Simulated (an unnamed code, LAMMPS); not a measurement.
# Two particles of Si with 70 % Ge on Si sites after sintering (1871 atoms): a single point

What does DFT give for two particles of Si with 70 % Ge on Si sites after sintering (1871 atoms) as built?

Method: Kohn-Sham DFT, PBE, PAW (set soft_2), localised support functions (medium), in the unnamed code.

**1. The structure**

The cell holds 1871 atoms: 1310 Ge and 561 Si. Its edges and angles: a = 44.378 Å, b = 44.019 Å, c = 76.634 Å, α = 90.0°, β = 90.0°, γ = 90.0°. It derives from Si (diamond Si) and Ge. 2 sphere(s) of radius 17.06, 15.78 Å cut from diamond Si (a = 5.432 Å), 70 % of Si replaced at random by Ge, turned at random and set in contact, in vacuum; annealed 20 ps at 1530 K with the Tersoff potential (Tersoff, Phys. Rev. B 39, 5566 (1989)), cooled to 300 K. Vacuum lies along a, b and c.

Before any run, some limits are plain. The starting topology of bonds comes from the classical model, and needn't be the one that DFT or experiment would give. Beside vacuum, support functions can miss their usual error bounds without a warning. The main run has no spin polarisation, so any moments at edges, vacancies or dangling bonds can't form in it.

**2. The classical run that made the cell**

A classical potential supplies the starting structure, since it reaches far longer times than DFT.

This step: classical MD, Tersoff potential (Tersoff, Phys. Rev. B 39, 5566 (1989)) (LAMMPS 22 Jul 2025 - Update 4).

File in.lmp:

```
# two particles of Si with 70 % Ge on Si sites after sintering
units metal
atom_style atomic
boundary p p p
read_data data.lmp
pair_style tersoff
pair_coeff * * SiCGe.tersoff Ge Si(D)
neigh_modify delay 0 every 1 check yes
thermo_style custom step time temp pe press density
thermo_modify norm yes
timestep 0.001
thermo 100
minimize 1e-6 1e-4 500 5000
reset_timestep 0
velocity all create 300 15548 mom yes rot yes dist gaussian
thermo 2500
fix md all nvt temp 300 1530 0.1
run 5000 post no
unfix md
thermo 3333
fix md all nvt temp 1530 1530 0.1
run 20000 post no
unfix md
thermo 3333
fix md all nvt temp 1530 300 0.1
run 10000 post no
unfix md
thermo 2500
fix md all nvt temp 300 300 0.1
run 5000 post no
unfix md
fix c all recenter 0.5 0.5 0.5 units fraction
run 1 post no
write_dump all custom end.dump id type xs ys zs modify sort id
```

Started as:

```bash
$ lmp -in in.lmp -log none -nocite
```

Numbers of over 12 decimals in the logs are rounded to 6 here.

Log:

```text
LAMMPS (22 Jul 2025 - Update 4)
Reading data file ...
  orthogonal box = (0 0 0) to (44.37828 44.01944 76.63438)
  1871 atoms
   Step          Time           Temp          PotEng         Press         Density
         0   0              0             -3.6233578      18044.945      1.2301153
        24   0.024          0             -3.6716215     -21.350902      1.2301153
Minimization stats:
  Stopping criterion = energy tolerance
  Energy initial, next-to-last, final =
     -3.62335782792756  -3.67161841140033  -3.67162152102049
  Force two-norm initial, final = 24.381624 0.30822596
[... 17 lines left out ...]
[... 5 lines left out ...]
   Step          Time           Temp          PotEng         Press         Density
[... 1 line left out ...]
     37500   37.5           294.41461     -3.7032059      52.790369      1.2301153
     40000   40             294.17847     -3.7030988     -28.028118      1.2301153
WARNING: No fixes with time integration, atoms won't move
   Step          Time           Temp          PotEng         Press         Density
     40000   40             294.17847     -3.7030988     -28.028118      1.2301153
     40001   40.001         294.17847     -3.7030988     -28.028118      1.2301153
```

The input also reads data.lmp (atoms, bonds and types; not printed here).

**3. Support functions medium**

The electrons are solved once, with the atoms held.

File input.yaml:

```yaml
crystal:
  lattice:
    - [44.37828, 0.0, 0.0]
    - [0.0, 44.01944, 0.0]
    - [0.0, 0.0, 76.63438]
  atoms:
    - { symbol: Ge, position: [0.56549, 0.2297, 0.16139] }
    - { symbol: Si, position: [0.47853, 0.21959, 0.17749] }
    - { symbol: Ge, position: [0.39984, 0.2118, 0.19707] }
    - { symbol: Ge, position: [0.58616, 0.19032, 0.18331] }
    - { symbol: Ge, position: [0.48027, 0.18103, 0.20049] }
    - { symbol: Ge, position: [0.51472, 0.19745, 0.22377] }
    - { symbol: Si, position: [0.60763, 0.21128, 0.21052] }
    - { symbol: Ge, position: [0.63428, 0.20014, 0.23915] }
    - { symbol: Ge, position: [0.36711, 0.17235, 0.22438] }
    - { symbol: Si, position: [0.42529, 0.17138, 0.21287] }
    - { symbol: Ge, position: [0.43999, 0.18971, 0.24172] }
    - { symbol: Ge, position: [0.36265, 0.17616, 0.25597] }
    - { symbol: Si, position: [0.5242, 0.15907, 0.24414] }
    - { symbol: Ge, position: [0.55532, 0.1756, 0.26805] }
    - { symbol: Ge, position: [0.47271, 0.15218, 0.25541] }
    - { symbol: Ge, position: [0.47355, 0.16436, 0.28628] }
    - { symbol: Si, position: [0.67464, 0.1686, 0.29779] }
    - { symbol: Si, position: [0.55762, 0.14119, 0.29186] }
    - { symbol: Ge, position: [0.59018, 0.15559, 0.31474] }
    - { symbol: Ge, position: [0.37354, 0.13364, 0.27572] }
    - { symbol: Ge, position: [0.38916, 0.15082, 0.30467] }
    - { symbol: Ge, position: [0.50866, 0.12952, 0.30248] }
    - { symbol: Ge, position: [0.50842, 0.14227, 0.33308] }
    - { symbol: Ge, position: [0.42644, 0.13377, 0.35387] }
    - { symbol: Ge, position: [0.60991, 0.39087, 0.11522] }
    - { symbol: Si, position: [0.38988, 0.31207, 0.12901] }
    - { symbol: Ge, position: [0.41609, 0.38274, 0.10693] }
    - { symbol: Ge, position: [0.33305, 0.3798, 0.12443] }
    - { symbol: Ge, position: [0.48585, 0.30355, 0.12696] }
    - { symbol: Si, position: [0.50387, 0.29658, 0.15649] }
    - { symbol: Ge, position: [0.5366, 0.32308, 0.11402] }
    - { symbol: Ge, position: [0.53246, 0.3747, 0.13319] }
    [... 1833 atom lines left out ...]
    - { symbol: Ge, position: [0.67301, 0.25736, 0.84886] }
    - { symbol: Ge, position: [0.66697, 0.30276, 0.86854] }
    - { symbol: Si, position: [0.59214, 0.27706, 0.89311] }
    - { symbol: Ge, position: [0.7448, 0.34384, 0.8543] }
    - { symbol: Ge, position: [0.72622, 0.42725, 0.89723] }
    - { symbol: Ge, position: [0.64366, 0.38508, 0.91177] }
kpoints:
  mp_grid: { grid: [1, 1, 1] }
hamiltonian:
  xc: pbe
scf:
  occupations: { method: gaussian, width: 0.025 }
  eigensolver: { kind: { support_functions: { accuracy: medium } } }
  mixing: { beta: 0.2 }
  max_iter: 150
output:
  forces: true
  populations: true
  dos:
    method: { smearing: { sigma: 0.08 } }
    de: 0.1
    projected: { site_lists: { Ge: [Ge], Si: [Si] } }
  eigenvalues: true
  write_density: true
  write_potential: true
  volumetric_format: npy
```

Started as:

```bash
$ dft run input.yaml --threads 32 --pin off --max-ram 92160MiB --backend cuda --events-out ev --progress --plain --runs-dir out --max-vram 78GiB
```

Log:

```text
Warning: scf.eigensolver.kind.support_functions: disabling space-group detection — the functions' gradient is summed over unrotated k-points, so no spatial operation reduces the k-mesh or symmetrises the density; time reversal is kept, so that k and −k are solved as one point where they differ and the mesh holds both, and exact exchange and, on two spinor components, a DFT+U term hold to it where the run has them: [...]
settings of this run that can trade accuracy for cost: scf.eigensolver.kind.support_functions [...]
Engine: dft, aarch64-unknown-linux-gnu
Pseudopotentials: kind: paw
Pseudopotential: Ge, paw, valence charge 14, recommended cutoff 420 eV (normal), Ge.paw
Pseudopotential: Si, paw, valence charge 4, recommended cutoff 420 eV (normal), Si.paw
Functional definition: PBE
  parameter kappa = 0.804
  parameter beta = 0.066725
  exchange = pbe_x(kappa = kappa, mu = beta*pi^2/3)
  correlation = pbe_c(beta = beta)
device memory: the entry about to start is reckoned to put 75.7 GiB on a device that reports 177.3 GiB free (of which the cap on the GPU budget leaves the run 78.0 GiB)
GPU FFT provider: cuFFT
GPU libraries: cuBLAS 13.8.1, cuFFT 12.4.0, cuSOLVER 12.3.2
GPU matrix products: emulated (plane waves: as basis.precision tells), large ones in fixed point in workspaces of 1.00 GiB
Crystal: 1871 atoms, lattice volume = 149705.800 Å³
Basis set: ecut = 420 eV, 2926095 PW (Γ), exchange–correlation on 600×600×1080 points (8 copies of the dense FFT grid, shifted against one another)
Bands: 12351, of which v1, the nominal top of the filled ones, is band 10292 counted from 1 (10291 counted from 0)
Symmetry: 1 space group operations
k-points: 1
Non-local potential: Ge, projectors of the file, l = 0: 2, l = 1: 2, l = 2: 3, l = 3: 1
Non-local potential: Si, projectors of the file, l = 0: 2, l = 1: 2, l = 2: 2
PAW form: soft (Blöchl's): semilocal exchange-correlation on the pseudo side does not see the compensation charge
PAW one-centre angular grid: Ge, 590 points (default); XC on 64 Gauss nodes
PAW one-centre angular grid: Si, 110 points (default); XC on 64 Gauss nodes
Initial density: superposition of atomic densities (neutral atoms: chi_scale 0, normalization atom)
Initial wavefunctions: pseudopotential atomic-orbital guess
GPU buffer pool allocated for 48600000 grid points (all kernels)
Functional: x = pbe(κ = 0.804, μ = 0.219515), c = pbe(β = 0.066725)
SCF iter   1: F=—  HF=-5982109.467808 eV  |F-HF|=—  |Δ(HF+E_count)|=         —  Δρ=1.61e-2  dr2=5.41e2  ethr=1.00e-1
preconditioner: auto → Resta (q_TF=auto, 1.960 Å⁻¹)  ε∞=3.0  [metal: Δε(μ)=0.006 eV  Ē_g=8.261 eV  σ=0.025 eV  W_gap=0.14  n_scr=19034 (ndim 8)  ℏωp=8.3 eV  f_vac=0.683  D(μ)=714.19/eV (n_scr^D=2062)  ε∞_Penn≈2.0  vacuum switching off (levels at the Fermi level)]
[...]
SCF iter  10: F=—  HF=-5982472.121060 eV  |F-HF|=—  |Δ(HF+E_count)|=   2.66e-1  Δρ=6.02e-4  dr2=3.48e0  ethr=3.15e-5  κ⁻¹=9.4e-6(r=7)
[...]
SCF iter  26: F=—  HF=-5982473.619445 eV  |F-HF|=—  |Δ(HF+E_count)|=   1.37e-2  Δρ=4.93e-6  dr2=1.37e-4  ethr=1.43e-9  κ⁻¹=6.7e-5(r=7)
SCF iter  27: F=—  HF=-5982473.630958 eV  |F-HF|=—  |Δ(HF+E_count)|=   1.15e-2  Δρ=2.29e-6  dr2=5.33e-5  ethr=6.68e-10  κ⁻¹=2.8e-5(r=7)
SCF iter  28: F=—  HF=-5982473.640080 eV  |F-HF|=—  |Δ(HF+E_count)|=   9.12e-3  Δρ=1.95e-6  dr2=2.43e-5  ethr=2.59e-10  κ⁻¹=2.0e-5(r=7)
SCF iter  29: F=—  HF=-5982473.647856 eV  |F-HF|=—  |Δ(HF+E_count)|=   7.78e-3  Δρ=1.48e-6  dr2=9.35e-6  ethr=1.18e-10  κ⁻¹=4.2e-5(r=7)
SCF iter  30: F=-5982473.654804 eV  HF=-5982473.654514 eV  |F-HF|=2.90e-4  |Δ(HF+E_count)|=   6.66e-3  Δρ=8.92e-7  dr2=3.23e-6  ethr=4.54e-11
SCF 1 converged in 30 iterations: F = -5982473.876809 eV  dr2 = 3.23e-6
[...]
WARN: The input density's exchange-correlation potential varies sharply where the density is thin. Do not read a vacuum level from v_tot or v_xc, or from such a field of the output density. On a cell that repeats whose density bears no net charge and no dipole along the vacuum's axis use v_es (v_loc + v_h of the components); [...]
output.dos: on the support functions the solved levels are converged up to 2.869 eV from the Fermi level, so that the curves end at 2.340 eV, below the run's highest bands: a larger scf.n_extra_bands or scf.max_iter (beside forces or a stress its default or more) can extend them
SCF converged after 30 iterations
Stability not checked: this state was not tested for a lower state beside it, because the mixer in use, unlike msr1, does not test its closes by its own steps (another_mixer; see scf.mixing.algorithm and scf.lower_state_search)
Free energy (F): -5982473.876809 eV
Harris-Foulkes:  -5982473.876519 eV  (|F-HF|=2.90e-4)
Internal energy: -5982473.541797 eV  (E = F + TS)
E sigma→0 (E₀):  -5982473.709303 eV
Entropy (-TS):   -0.335012 eV (-0.179 meV/atom)
Fermi energy:    -1.238829 eV
--- Per-component energies (eV) ---
  E_band       = -384234.103431
  E_kinetic    = 167480.320150
  E_local      = -52039360.237086  (includes V_loc(G=0)·N_el)
  E_nonlocal   = 562184.645781
  E_softening  = 0.143115  (part of E_nonlocal)
  E_grid_corr  = -0.145445  (part of E_nonlocal)
  E_hartree    = 25722617.328365
  E_xc         = -129352.711473
  E_vxc        = -109970.409211  (∫ρ·V_xc dr)
  E_paw        = -2932772.590942  (= ΣΔE_a)
  E_vpaw       = -409800.376343  (= ΣTr[D̂ρ^β])
  E_aug_tail   = 0.413353  (compensation charges beyond the density's cutoff)
  E_ewald      = 22666729.512062
  E_smearing   = -0.335012  (= −TS)
  E_closure    = -0.000000  (closes the sum)
  E_support_correction = -0.222006  (second-order, or where that is not computed along the SCF)
  E_support_correction_error = 2.2e-2  (of E_support_correction; not in F)
  Σ components = -5982473.876809   (vs F -5982473.876809, Δ=0.00e0)
--- Forces (eV/Å), atoms counted from 1 ---
[... 1871 lines of forces left out ...]
  max |Σ_I F_I| component: 1.89e-2 eV/Å
--- Band table (eV) ---
[... left out ...]
--- Löwdin populations: 1871 sites ---
  site symbol       q [e]
[... 1871 lines, one an atom, left out ...]
  spilling = 0.002934 (of n_electrons = 20584.000000)
```

Wall time 6.7 min (1 × NVIDIA GB200 with 32 threads of Arm Neoverse V2, shared host); peak memory 47 GiB.

That memory is the host's; the program planned up to 75.7 GiB on the GPU. Forces of this run were stored rounded, and per-atom blocks of the log weren't kept.

The program notes that the band table was not solved further than the SCF left it, no search for missed states was made, it switched symmetry off and the exchange-correlation potential is rough where the density is thin. Further notices: vacuum switching off with vacuum.

The run gave:

| Item | Value |
| --- | --- |
| free energy | -5982473.8768 eV |
| free energy per atom | -3197.4740 eV/atom |
| SCF cycles | 30 |
| r.m.s. force component | 0.4933 eV/Å |
| longest force | 2.326 eV/Å |
| Fermi energy | -1.239 eV |
| levels partly filled by over 2 per cent | 39 |
| spilling of the projection | 0.002934 |

Neighbours are counted within 2.93 Å (Ge-Ge), 2.93 Å (Ge-Si), 2.93 Å (Si-Si).

Length of the force by element and coordination:

```csv
element,coordination,atoms,mean length of the force (eV/Å),spread,least,most
Ge,all,1310,0.773,0.339,0.0566,2.33
Ge,2,45,0.992,0.346,0.328,1.58
Ge,3,297,0.705,0.312,0.0566,1.77
Ge,4,965,0.784,0.340,0.0709,2.33
Ge,5,3,0.837,0.390,0.289,1.16
Si,all,561,0.805,0.348,0.102,1.97
Si,2,11,0.870,0.365,0.388,1.67
Si,3,127,0.791,0.305,0.135,1.57
Si,4,420,0.806,0.359,0.102,1.97
Si,5,3,1.04,0.284,0.754,1.43
```

Löwdin charges by element and coordination (they lack the spilled electrons, 0.032 e an atom on average):

```csv
element,coordination,atoms,mean charge (e),spread,least,most
Ge,all,1310,0.0138,0.0314,-0.113,0.182
Ge,2,45,0.072,0.038,-0.0231,0.142
Ge,3,297,0.0013,0.0426,-0.113,0.182
Ge,4,965,0.015,0.0224,-0.0528,0.123
Ge,5,3,-0.0198,0.0058,-0.028,-0.0151
Si,all,561,0.0755,0.0309,-0.0678,0.149
Si,2,11,0.0707,0.0322,0.0058,0.102
Si,3,127,0.0502,0.0399,-0.0678,0.144
Si,4,420,0.0833,0.0224,-0.0346,0.149
Si,5,3,0.0583,0.0376,0.0218,0.11
```

States in the cell by windows of 1 eV, zero at the Fermi level; some projections on atomic orbitals stand beside the total:

```csv
from (eV),to (eV),total,Ge p,Si p,Ge s,Si s
-18,-13,0.0,0.0,0.0,0.0,0.0
-13,-12,59.4,5.6,2.2,40.7,10.6
-12,-11,319.8,50.6,20.9,193.9,52.8
-11,-10,583.8,106.9,46.9,331.4,95.5
-10,-9,609.5,118.5,53.6,311.8,122.5
-9,-8,376.9,82.0,38.0,180.1,74.8
-8,-7,549.9,156.8,75.3,233.1,80.7
-7,-6,542.2,175.1,81.5,183.9,97.2
-6,-5,343.5,116.4,54.2,107.5,62.5
-5,-4,351.6,165.7,82.6,62.7,37.4
-4,-3,952.5,580.4,278.6,56.1,28.8
-3,-2,1189.0,771.9,339.3,44.5,21.4
-2,-1,933.5,641.7,243.4,27.1,11.8
```

The curve was stored every 0.100 eV, coarse against its broadening of 0.08 eV, so these counts are rough.

Between -25 and -18 eV lie 13093 more states.

Not all projections were asked for or kept, so they needn't add up to the total.

The levels nearest the highest filled one (over half full), pooled over k-points and spins:

```csv
level less the highest filled one (eV),occupation
-0.0082,1.46
-0.0062,1.38
-0.0039,1.28
-0.0029,1.24
-7.0e-4,1.15
0,1.11
0.0032,0.967
0.005,0.889
0.0061,0.841
0.0097,0.684
0.0123,0.581
0.0139,0.52
```

Mean Löwdin charges: Ge +0.01, Si +0.08 e. Charges this small depend on the projection, at times even in sign.

**4. Local order**

These statistics describe the geometry on which the runs were made.

Normalised to the volume that the atoms fill. g(r), total and by pair (bins of 0.2 Å):

```csv
r (Å),total,Ge-Ge,Ge-Si,Si-Si
2.20,0.23,0.01,0.19,1.59
2.40,9.25,8.29,10.19,10.35
2.60,1.57,2.50,0.76,0.22
2.80,0.04,0.06,0.02,0.00
3.00,0.01,0.01,0.01,0.00
3.20,0.04,0.03,0.03,0.06
3.40,0.13,0.12,0.13,0.20
3.60,0.45,0.42,0.47,0.48
3.80,3.02,2.68,3.25,3.84
4.00,6.71,6.85,6.61,6.40
4.20,1.26,1.36,1.18,1.05
4.40,1.02,0.95,1.07,1.11
4.60,4.05,4.01,4.11,4.01
4.80,2.12,2.13,2.19,1.86
5.00,0.32,0.34,0.30,0.30
5.20,0.20,0.18,0.21,0.20
5.40,0.58,0.54,0.63,0.59
5.60,1.50,1.48,1.52,1.53
5.80,0.75,0.73,0.78,0.70
6.00,1.95,1.81,2.08,2.12
6.20,2.02,2.08,1.98,1.86
6.40,0.39,0.43,0.34,0.37
6.60,0.73,0.72,0.72,0.86
6.80,3.28,3.21,3.30,3.45
7.00,2.35,2.38,2.33,2.34
7.20,1.98,1.96,1.99,2.10
7.40,1.44,1.45,1.44,1.35
7.60,0.44,0.43,0.45,0.48
```

Bonds by pair of elements; cutoffs follow the first minimum of g(r), held within bounds set by covalent radii, and pairs that aren't listed don't count as bonded:

```csv
pair A-B,cutoff (Å),bonds,mean length (Å),spread (Å),shortest (Å),B about A,A about B
Ge-Ge,2.93,1705,2.46,0.067,2.29,2.60,2.60
Ge-Si,2.93,1446,2.42,0.063,2.26,1.10,2.58
Si-Si,2.93,326,2.37,0.064,2.22,1.16,1.16
```

How many atoms have how many bonded neighbours:

```csv
element,mean,2,3,4,5
Ge,3.71,45,297,965,3
Si,3.74,11,127,420,3
```

Bond angles (no mean is given where the spread exceeds 20°):

```csv
angle,count,mean (°),spread (°)
Ge-Ge-Ge,3355,109,6.8
Ge-Ge-Si,2797,109,6.5
Ge-Si-Ge,1386,109,7.9
Ge-Si-Si,1273,110,7.2
Si-Ge-Si,604,110,5.9
```

Bond length by coordination (bonds to H left out):

```csv
element,coordination,atoms,mean bond length (Å)
Ge,2,45,2.42
Ge,3,297,2.46
Ge,4,965,2.45
Ge,5,3,2.59
Si,2,11,2.35
Si,3,127,2.40
Si,4,420,2.40
Si,5,3,2.54
```

Counting bonds as in the table, 74 % of Ge atoms have 4 and 75 % of Si atoms have 4 bonded neighbours. The Ge-Ge-Ge angle averages 109° with a spread of 7°.

The surroundings of Ge1061, which has 2 bonded neighbours where the commonest count for Ge is 4, nearest first, numbered as they follow in the input and with coordinates relative to it.

```csv
atom,x,y,z,distance (Å),bonds,Löwdin charge (e),Fx,Fy,Fz (eV/Å)
Ge1061,0.00,0.00,0.00,0.00,2,0.04,-0.11,0.33,-0.68
Si1171,2.24,0.39,0.61,2.35,3,0.07,0.03,-0.97,0.46
Si1147,-0.97,-1.51,1.60,2.40,4,0.09,0.02,0.37,0.41
Ge1146,0.10,-3.60,1.34,3.84,4,0.01,-0.44,-0.22,-0.56
Ge1140,3.44,-1.74,0.26,3.86,4,0.04,-0.32,0.39,-0.46
Ge1060,-3.31,-1.84,1.09,3.94,3,0.02,0.34,0.04,-0.66
Ge1148,-0.48,-0.79,3.93,4.04,4,-0.02,0.33,0.24,-0.21
Ge1172,2.75,1.24,2.76,4.09,3,-0.09,0.33,0.50,0.15
```

The column of bonds counts only the pairs Ge-Ge within 2.93 Å, Ge-Si within 2.93 Å, Si-Si within 2.93 Å; other neighbours, such as metal atoms beside each other in a compound, aren't counted, and periodic images can show an atom twice.

**5. Outcome**

| Item | Value |
| --- | --- |
| free energy per atom | -3197.4740 eV/atom |
| r.m.s. force component | 0.4933 eV/Å |
| wall time of the 1 DFT run | 6.7 min |

**Reading.** 39 levels are partly filled, by over 2 % (at Γ alone): at this level the cell shows no clear gap. Levels of broken or missing bonds inside a gap of the host would look the same. Counting bonds as in the table, 74 % of Ge atoms have 4 and 75 % of Si atoms have 4 bonded neighbours.

What to keep in mind: The force components of 0.49 eV/Å r.m.s. reflect the temperature of the frame as well as the gap between the generating potential and DFT. No search was made for states that the support functions could have missed.

[Logs are printed without paths, hosts, clocks, repeated set-up lines and the standing remarks that a program may print on its own settings, such as how far it seeks lower states.]

[Hosts, paths, dates, database ids (printed as entryN), source tags and the programs' standing remarks are cut or masked in the printed files.]
